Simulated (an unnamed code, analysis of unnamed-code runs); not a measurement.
# The vacancy V_S (site 2) in SrAl2S4 (Cccm) at charge +1, part 2 of 2

Wanted: the geometry of V_S (site 2) at charge +1 in SrAl2S4 (Cccm), and the states that it brings. We take a cell of 56 host atoms with 1 S taken out.

unnamed code; plane-wave PAW DFT, PBEsol; relaxation and single points of a defect supercell at fixed charge in a uniform background.

So far: The structure; Relaxing the atoms, PBEsol.

## 3. Single point on the relaxed structure

Level of this step: plane-wave PAW DFT, PBEsol; single point of a charged defect supercell on the structure relaxed with PBEsol (unnamed code).

This run also reports how far each state near the gap is spread, and the spin density at the nuclei.

Input file qp1_M1.point/input.yaml:

```yaml
crystal:
  checkpoint: "../qp1_M1.relax_smeared.run"
  host: checkpoint
total_charge: 1
basis:
  ecutwfc: 280
  xc_grid: 2
hamiltonian:
  xc: pbesol
kpoints:
  mp_grid: { grid: [1, 1, 1] }
magnetization:
  spin_polarized: true
  initial_magnetization: 1
  spin_locking: { lock_magnetization: hard }
scf:
  occupations: { method: fermi_dirac, width: 0.01 }
  max_iter: 100
output:
  forces: true
  eigenvalues: true
  charged_corrections:
    epsilon: [5.15, 4.65, 4.64]
    static_epsilon: [9.32, 8.46, 7.92]
    defect_position: [0.417431, 0.417431, 0.832569]
  eigenstates: { localisation: true }
  populations: true
  efg: {}
  band_densities: [{ bands: [v1, v1] }, { bands: [c1, c1] }]
  write_density: true
  write_potential: true
  volumetric_format: npy
checkpoint:
  read: "../qp1_M1.relax_smeared.run"
  write: "../qp1_M1.point.run"
  compress: false
  write_wavefunctions: false
  write_every: 100000
```

The run is started by

```console
> dft run input.yaml --threads 4 --pin off --max-ram 7536MiB --backend cpu --events-out ev --progress --plain --runs-dir out
```

Numbers of over 12 decimals in the logs are rounded to 6 here.

The program printed:

```text
[...]
crystal.checkpoint: the structure is that of <dir>, a `relax` run, at its step 6: its result, under pbesol at a charge of 1 e; 55 atoms read, 0 with a starting moment; crystal.structure_sha256 for this input is
Sr: output.efg is read without spin–orbit coupling, which moves field gradients at and beside such atoms by some per cent and up to a factor of two; PAW files take it under magnetization.noncollinear and magnetization.spin_orbit
[...]
Crystal: 55 atoms, lattice volume = 1277.713 Å³
Basis set: ecut = 280 eV, 13585 PW (Γ), exchange–correlation on 162×144×144 points (8 copies of the dense FFT grid, shifted against one another)
Bands: 212, of which v1, the nominal top of the filled ones, is band 157 counted from 1 (156 counted from 0)
Symmetry: 1 space group operations
[...]
k-points: 1
[...]
Starting moments: Σ|m| = 1 μB on 55 of 55 sites; this step starts from the density that it was given
[...]
SCF iter   1: F=—  HF=-63844.795835 eV  |F-HF|=—  |Δ(HF+E_count)|=         —  Δρ=3.97e-7 (↑3.72e-7 ↓3.97e-7)  dr2=1.01e-8  dr2_m=2.62e-10  M=1.000 μB ∫|m|=1.051 μB  β_m=0.30  ethr=1.02e-11  ⟨swp⟩=6.0  Hψ=1046  notcnv=0
[...]
SCF iter   2: F=-63844.795835 eV  HF=-63844.795835 eV  |F-HF|=4.02e-9  |Δ(HF+E_count)|=   2.26e-9  Δρ=2.99e-7 (↑2.86e-7 ↓2.99e-7)  dr2=5.83e-9  dr2_m=1.60e-10  M=1.000 μB ∫|m|=1.051 μB  ethr=3.23e-12  ⟨swp⟩=6.5  Hψ=1856  notcnv=0
SCF 1 converged in 2 iterations: F = -63844.795835 eV  dr2 = 5.83e-9
[...]
SCF converged after 2 iterations
Magnetization: 1.0000 μB (157.0000 up, 156.0000 down)
Absolute magnetization: 1.0537 μB (∫|ρ↑−ρ↓|, with the PAW one-centre terms)
[...]
Per-site moments (μB) at R_I (Å): [(0.000940785, 1.257988), (0.000526469, 1.251003), (0.000941408, 1.257885), [... 52 left out ...]
Free energy (F): -63844.795835 eV
[...]
Internal energy: -63844.795835 eV  (E = F + TS)
E sigma→0 (E₀):  -63844.795835 eV
Fermi energy:    5.555176 (↑ 6.311260, ↓ 5.174278) eV
[...]
--- Forces (eV/Å), atoms counted from 1 ---
  atom   1  Sr    -0.00033984    -0.00008646    -0.00008892
  atom   2  Sr     0.00023363     0.00043750     0.00026415
  [... 3 atoms left out ...]
  atom   6  Sr    -0.00019624    -0.00022137    -0.00023875
  [... 1 atom left out ...]
  atom   8  Sr     0.00013701     0.00165809    -0.00032145
  [... 3 atoms left out ...]
  atom  12  Al    -0.00014256    -0.00005250     0.00128837
  [... 1 atom left out ...]
  atom  14  Al    -0.00068998     0.00009951     0.00054481
  [... 3 atoms left out ...]
  atom  18  Al    -0.00012742    -0.00027205    -0.00182035
  [... 9 atoms left out ...]
  atom  28  S      0.00002087     0.00029984     0.00065968
  [... 1 atom left out ...]
  atom  30  S      0.00072080    -0.00007833     0.00046221
  [... 17 atoms left out ...]
  atom  48  S      0.00003027    -0.00066608    -0.00030981
  atom  49  S      0.00028639     0.00032546     0.00010446
  [... 2 atoms left out ...]
  atom  52  S     -0.00044440    -0.00002139     0.00021690
  [... 3 atoms left out ...]
  max |Σ_I F_I| component: 1.38e-5 eV/Å
--- PAW observables at the nuclei: V_zz in 10²¹ V/m², potentials from the cell's mean, atoms counted from 1 ---
  [... 10 lines on atoms farther from the defect left out ...]
  atom   6  Sr V_zz =    +4.819777   η = 0.6355   by run symmetry: allowed
            electrostatic potential = -5505.877788 V   contact ρ = 400380.557244 e/Å³   contact ρ_s (e/Å³): all electrons +0.027279, valence +0.027220
  [... 2 lines on atoms farther from the defect left out ...]
  atom   8  Sr V_zz =    +4.822838   η = 0.6351   by run symmetry: allowed
[...]
atom  12  Al V_zz =    +3.837298   η = 0.5141   by run symmetry: allowed
[...]
atom  14  Al V_zz =    +3.842925   η = 0.5135   by run symmetry: allowed
[...]
atom  18  Al V_zz =    -1.275751   η = 0.3136   by run symmetry: allowed
[...]
atom  28  S  V_zz =    +5.346823   η = 0.9839   by run symmetry: allowed
[...]
atom  30  S  V_zz =    +5.343614   η = 0.9846   by run symmetry: allowed
[...]
atom  48  S  V_zz =    -7.313895   η = 0.3767   by run symmetry: allowed
[...]
atom  49  S  V_zz =    -5.347085   η = 0.4846   by run symmetry: allowed
[...]
atom  52  S  V_zz =    -5.348456   η = 0.4850   by run symmetry: allowed
[...]
F Makov-Payne    = n/a  (the rows are of the electrons' constant alone; dft place-levels tells what screens the charge)
[...]
--- Band table (eV) ---
[...]
--- Löwdin populations: 55 sites ---
  site symbol       q [e]    m [muB]
     0     Sr      8.3101     0.0024
     1     Sr      8.3071     0.0042
  [... 3 atoms left out ...]
     5     Sr      8.3052     0.0072
  [... 1 atom left out ...]
     7     Sr      8.3052     0.0072
  [... 3 atoms left out ...]
    11     Al      2.5440     0.3213
  [... 1 atom left out ...]
    13     Al      2.5438     0.3208
  [... 3 atoms left out ...]
    17     Al      2.4389     0.0001
  [... 9 atoms left out ...]
    27      S      6.5338     0.0243
  [... 1 atom left out ...]
    29      S      6.5338     0.0243
  [... 17 atoms left out ...]
    47      S      6.4795     0.1604
    48      S      6.5798     0.0020
  [... 2 atoms left out ...]
    51      S      6.5798     0.0020
  [... 3 atoms left out ...]
  spilling = 0.012322 (of n_electrons = 313.000000)
--- Band densities, each state counted as filled ---
  window                                       electrons  max residual (eV)  cut levels
  bands: [v1, v1]                    1.000000 + 1.000000             2.6e-5           0
  bands: [c1, c1]                    1.000000 + 1.000000             1.5e-5           0
```

It took 10 s on 4 threads of Intel Xeon Platinum 8488C (Sapphire Rapids), shared host; peak memory 1.4 GiB.

From eigenstates.tsv, first k-point; energies on the run's zero. The participation number counts the atoms that a state is spread over, of 55; bands count from 0.

```csv
spin,band,energy (eV),occupation,participation,largest share on,share
down,150,4.022,1.00,36.2,S41,0.04
down,151,4.033,1.00,15.7,S54,0.11
down,152,4.134,1.00,26.9,S47,0.09
down,153,4.176,1.00,18.5,S53,0.11
down,154,4.271,1.00,18.9,S47,0.07
down,155,4.324,1.00,18.8,S36,0.07
down,156,6.025,0.00,6.2,Al12,0.26
down,157,8.022,0.00,9.3,Al12,0.21
down,158,8.169,0.00,40.4,Sr6,0.05
down,159,8.262,0.00,50.0,Al9,0.03
down,160,8.339,0.00,47.4,Sr5,0.03
up,151,4.017,1.00,35.9,S41,0.04
up,152,4.130,1.00,26.1,S47,0.10
up,153,4.170,1.00,18.8,S53,0.12
up,154,4.269,1.00,18.9,S47,0.07
up,155,4.323,1.00,18.8,S36,0.07
up,156,5.086,1.00,6.2,Al12,0.25
up,157,7.537,0.00,6.6,Al12,0.26
up,158,8.157,0.00,40.7,Sr6,0.05
up,159,8.233,0.00,49.8,Sr6,0.03
up,160,8.328,0.00,48.3,Sr6,0.03
up,161,8.399,0.00,32.2,Al12,0.07
```

Under PBEsol at the zone centre alone, the highest filled state is spin up, spread over 6 of 55 atoms, and the lowest empty one, 0.94 eV above it, is spin down, spread over 6 of 55 atoms.

Löwdin populations of the atoms near the centre, and their excess over far atoms of the same element, which can also hold differences between inequivalent host sites (the log counts sites from 0):

```csv
atom,distance from the centre (Å),electrons,excess
Al12,2.38,2.544,0.099
Al14,2.39,2.544,0.099
Sr8,3.24,8.305,-0.005
Sr6,3.26,8.305,-0.005
S52,3.41,6.580,0.012
S49,3.42,6.580,0.012
S48,3.55,6.480,-0.088
S28,3.67,6.534,-0.034
```

The largest moments in the atoms' spheres: S48 0.10, Al12 0.05, Al14 0.05, S28 0.02, S30 0.02, S31 0.01 μB.

Contact couplings A = (2/3) μ0 ge μB gN μN ρs / (2S h), for each element's most abundant magnetic isotope:

```csv
atom,isotope,distance from the centre (Å),contact spin density (e/Å³),A (MHz)
Al12,27Al,2.38,1.03,177.9
Al14,27Al,2.39,1.03,177.4
S48,33S,3.55,0.184,9.3
S45,33S,6.82,0.154,7.8
S27,33S,6.98,0.122,6.2
S29,33S,6.99,0.122,6.2
Al16,27Al,5.74,0.0357,6.2
Al10,27Al,5.76,0.0356,6.2
S31,33S,3.88,0.113,5.8
S25,33S,3.88,0.113,5.8
```

Spin density in the ac plane at fractional y = 0.417, through the centre, with atoms of Sr and Al and S within 0.45 Å of it.

Ten even steps from '0' (-0.001 e/Å³) to '9' (0.091 e/Å³), each cell a mean:
```
00000000000000000000000000000000000000000
00000000000000001111000000000000000000000
00000000000000011222110000000000000000000
00000000000000011234321000000000000000000
00000000000000001245653100000000000000000
00000000000000001235776310000000000000000
00000000000000000124799520000000000000000
00000000000000000012478520000000000000000
00000000000000000000134200000000000000000
00000000000000000000001100000000000000000
00000000000000000000000000000000000000000
00000000000000000000000000000000000000000
00000000000000000000000000000000000000000
00000000000000000000000000000000000000000
00000000000000000000000000000000000000000
00000000000000000000000000000000000000000
00000000000000000000000000000000000000000
00000000000000000000000000000000000000000
00000000000000000000000000000000000000000
00000000000000000000000000000000000000000
00000000000000000000000000000000000000000
00000000000000000000000000000000000000000
00000000000000000000000000000000000000000
00000000000000000000000000000000000000000
```
Columns run along a (14.7 Å), rows up along c (11.9 Å). Atoms in or near the plane, at fractional coordinates: Sr at (0.88, 0.12), Sr at (0.88, 0.62), Al at (0.62, 0.12), Al at (0.62, 0.61), Al at (0.13, 0.13), Al at (0.13, 0.63), S at (0.92, 0.33), S at (0.92, 0.83), S at (0.42, 0.33).

Valence density in the ac plane at fractional y = 0.417, through the centre, with atoms of Sr and Al and S within 0.45 Å of it. It is the smooth field of the valence electrons, not physical close to the nuclei.

Ten even steps from '0' (0.0 e/Å³) to '9' (2.7 e/Å³), each cell a mean:
```
00123310000000000000000122100000000000000
00123331000000000000000122210000001221000
00001222100000000000000011210000002333310
00000011000000000000000000110000001331231
10000000000000000000000000000000000133233
21000000000000000000000000000000000012333
11000000000000000000000000000001232100111
00000000000000000000000000000001378620000
00000000000000000000000000000000269973000
00000000000000000000000000000000025885100
00111000000000000000000000000000000233100
01122100000000000000000111000000000000000
00123210000000000000000122100000000000000
00123321000001121100000122210000001221000
00001221000001333320000011211000001343310
00000011000000242132100000110000001331231
10000000000000023233200000000000000133233
21000000000000001333210000000000000012333
11000000000000000011211000000001232100111
00000000000000000000010000000001478520000
00000000000000000000000000000000279972000
00000000000000000000000000000000026984100
00011000000000000000000000000000001243100
00122100000000000000000111000000000000000
```
Columns run along a (14.7 Å), rows up along c (11.9 Å). Atoms in or near the plane, at fractional coordinates: Sr at (0.88, 0.12), Sr at (0.88, 0.62), Al at (0.62, 0.12), Al at (0.62, 0.61), Al at (0.13, 0.13), Al at (0.13, 0.63), S at (0.92, 0.33), S at (0.92, 0.83), S at (0.42, 0.33).

Electrostatic potential energy in the ac plane at fractional y = 0.417, through the centre, with atoms of Sr and Al and S within 0.45 Å of it. With pseudopotentials it is smooth inside the atoms' cores, unlike the true potential.

Ten even steps from '0' (-32 eV) to '9' (10 eV), each cell a mean:
```
99753579999999999999999877899999999999999
99963258999999999999999876789999998668999
99997667999999999999999987789999997201489
99999988999999999999999999999999998402127
89999999999999999999999999999999999831104
78889999999999999999988999999988888986324
76567899999999999999877678999987545789888
86444589999999999999875445799987300157999
98545458999999999999985465578998510004799
99864446899999999999997556557899851001689
99987667899999999999999865446899987534689
98877888999999999999999887777899999877789
99743589999999999999999877889999999999999
99863358999998767999999875689999998768999
99998668999998400269999987789999997201489
99999989999999601115999999999999998401127
89999999999999961101799999999999999831103
78889999999999997423688999999988888986324
76567899999999999988776678999987545789887
86444589999999999999864456899986200158999
98545458999999999999975565579998500005899
99864446899999999999997555468999751001689
99987667899999999999999865568999987424689
99877888999999999999999888788999999877789
```
Columns run along a (14.7 Å; values clipped at the 3rd and 97th percentile), rows up along c (11.9 Å). Atoms in or near the plane, at fractional coordinates: Sr at (0.88, 0.12), Sr at (0.88, 0.62), Al at (0.62, 0.12), Al at (0.62, 0.61), Al at (0.13, 0.13), Al at (0.13, 0.63), S at (0.92, 0.33), S at (0.92, 0.83), S at (0.42, 0.33).

From the caveats of place-levels on the PBEsol run of this state at the zone centre alone, each cut to its opening words:

- charge +1 (1 μB): its only k-point is the zone centre, where a defect's energies can be off by tenths of an eV or more
- charge +1 (1 μB): its displacements don't fall off away from the defect: farther atoms stand 0.029 Å off the host's places
- charge +1 (1 μB): flagged: stability check not made

## 4. Outcome

| Quantity | Value |
| --- | --- |
| charge | +1 |
| total moment | 1.00 μB, locked in the input |
| energy gained in the first finished relaxation of this state as set up | 1.65 eV, from the randomly displaced start |
| largest displacement from the ideal sites | 0.15 Å |
| atoms nearest to the centre | Al 2.38, Al 2.39, Sr 3.24, Sr 3.26, S 3.41, S 3.42 Å |
| highest filled state at the first k-point | spin up, spread over 6 of 55 atoms |
| lowest empty state at the first k-point | 0.94 eV above it, spin down, spread over 6 of 55 atoms |
| largest contact hyperfine coupling | 178 MHz (27Al, Al12) |

**Reading.** At charge +1 the cell relaxes by 1.65 eV from its start (a figure that depends in part on that start) in its first finished relaxation; after the last one (PBEsol) atoms stand up to 0.15 Å from the ideal sites; at the first k-point the highest filled state is spread over 6 of 55 atoms and the lowest empty one lies 0.94 eV above it. place-levels (PBEsol) holds charge +1 at 1 μB. The energy fell by 1.647 eV from the randomly displaced start; against the sites as typed, Al14 ends farthest off, by 0.15 Å, once the mean shift is taken out. Against a neutral run at the same places, place-levels reads the difference in charge as narrow (1.26 Å where it is widest against the cell, wide from 1.60 Å); the carrier so read can be that of either run. Keep in mind: sampling at the zone centre alone can move energies of charged and open-shell states by tenths of an eV or more in cells of this size; PBEsol makes the gap too small and tends to spread out bound carriers.

[Logs are printed without paths, hosts, clocks, repeated set-up lines and the standing remarks that a program may print on its own settings, such as how far it seeks lower states.]

[Hosts, paths, dates, database ids (printed as entryN), source tags and the programs' standing remarks are cut or masked in the printed files.]

[A defect's name tells the site on which it was built; relaxed atoms can leave that site.]

[For some hosts the program warned that the k-mesh of the response run may be too coarse for force constants and the static dielectric constant; such warnings are not shown here.]
